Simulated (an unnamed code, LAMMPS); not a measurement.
**What do other settings change for Al2O3 with crystalline order left by the classical run (115 atoms)?**

Density of this cell: 3.24 g/cm³. The cell holds 115 atoms: 46 Al and 69 O. Cell: a = 10.628 Å, b = 10.628 Å, c = 10.628 Å, α = 90.0°, β = 90.0°, γ = 90.0°. 115 atoms (46 Al, 69 O) placed at random at 3 g/cm³, melted at 5000 K for 10 ps at fixed volume with the Morse and Coulomb pair potential with partial charges (Pedone, Malavasi, Menziani, Cormack and Segre, J. Phys. Chem. B 110, 11780 (2006)). Quenched from 5000 K to 300 K at 25 K/ps and fixed volume, held 10 ps at zero pressure.

Geometry: as built.

Reference run: Kohn-Sham DFT, PBE, PAW (set soft_2), plane waves (unnamed code), cutoff 420 eV, Γ point, fixed occupations.

| Quantity | Value |
| --- | --- |
| r.m.s. force component | 0.9614 eV/Å |
| pressure | 13.69 GPa |
| gap (highest filled to lowest empty level) | 3.607 eV |
| SCF cycles | 10 |
| time | 20 s on 4 threads of Intel Xeon Platinum 8259CL at 2.50GHz (Skylake/Cascade Lake), shared host |

Q: Estimate how much each variant changes the results, and its time and memory.
- functional HSE06
- functional r2SCAN (500 eV)
- functional LDA
- functional HSE06, support functions
- functional PBE0
- functional PBEsol
- functional B3LYP

Each row is set against the plane-wave reference (Kohn-Sham DFT, PBE, PAW (set soft_2), plane waves; r.m.s. force component 0.961 eV/Å). Times are for 4 threads of Intel Xeon Platinum 8259CL at 2.50GHz (Skylake/Cascade Lake), shared host. The reference's time includes grids, which some other runs skip.

```tsv
run	Δ force, r.m.s. (meV/Å)	share of r.m.s. force (%)	Δ pressure (GPa)	Δ gap (eV)	cycles	time	host memory (GiB)
reference	-	-	-	-	10	20 s	1.6
functional HSE06	97.1	10.1	-6.03	1.71	15	3.7 min	4.0
functional r2SCAN (500 eV)	76.1	7.92	-5.62	0.608	9	39 s	3.3
functional LDA	106	11.0	-9.75	-0.128	10	15 s	1.6
functional HSE06, support functions	97.4	10.1	-6.06	1.71	13	14 min	12
functional PBE0	97.8	10.2	-6.11	2.46	16	3.8 min	4.0
functional PBEsol	33.4	3.48	-4.13	-0.101	10	16 s	1.6
functional B3LYP	115	12.0	-3.31	2.10	16	3.7 min	4.0
```

Among the changes of functional, dispersion, potentials or spin set against this reference that can be judged, functional B3LYP moves the forces most, by 115 meV/Å r.m.s. (12 %). Left aside, for changing more than the model or being in doubt: functional HSE06, support functions (97 meV/Å). The gap changes by +1.71 eV with HSE06. 

[Logs are printed without paths, hosts, clocks, repeated set-up lines and the standing remarks that a program may print on its own settings, such as how far it seeks lower states.]

[Hosts, paths, dates, database ids (printed as entryN), source tags and the programs' standing remarks are cut or masked in the printed files.]
